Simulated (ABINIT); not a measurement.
Planning a run of ABINIT 10.8.3.22 (patched build) on NaCl (Fm-3m). The input:

```
acell 3*1.0 Angstrom
rprim 
  0.000000000000 2.810000000000 2.810000000000
  2.810000000000 0.000000000000 2.810000000000
  2.810000000000 2.810000000000 0.000000000000
ntypat 2
znucl 11 17
natom 2
typat 1 2
xred 
  0.000000000000 0.000000000000 0.000000000000
  0.500000000000 0.500000000000 0.500000000000
pp_dirpath "pseudos"
pseudos "Na.upf, Cl.upf"
ecut 38
ngkpt 4 4 4
nshiftk 1
shiftk 0 0 0
kptopt 1
chksymbreak 0
istwfk *1
occopt 1
irdwfk 1
optdriver 3
nband 54
ecuteps 5
inclvkb 2
awtr 1
symchi 1
gwcalctyp 1
nfreqre 0
nfreqim 2
gwrpacorr 1
indata_prefix "in"
outdata_prefix "out"
tmpdata_prefix "tmp"
```

The database entry behind the starting cell differs from later determinations by our own check (an axis about 0.4 % short against later determinations), so it need not match the best structure at ambient conditions.

```sh
abinit run.abi > log
```

Estimate wall time and host memory on 1 MPI rank of Arm Neoverse V1, shared host.

It took 34 s; on shared hardware allow 17 s to 68 s. Peak host memory was 0.27 GiB.

[Paths, hosts, dates, memory and timing lines, banners, echoed tables and standing remarks are left out of the program output.]

[Logs are printed without paths, hosts, clocks, repeated set-up lines and the standing remarks that a program may print on its own settings, such as how far it seeks lower states.]

[Runs of the session that timed out or met a known fault of the program may be left out.]

[Hosts, paths, dates, database ids (printed as entryN), source tags and the programs' standing remarks are cut or masked in the printed files.]

[G0W0 gaps are taken among the corrected bands and points alone; a level outside them can change the order at an edge.]

[Where the unnamed code stands beside ABINIT at settings called matched, ABINIT's density can come from a denser mesh and the files from another edition; pairs whose starting gaps differed by over 0.03 eV were left out, so agreement reads better than it is.]
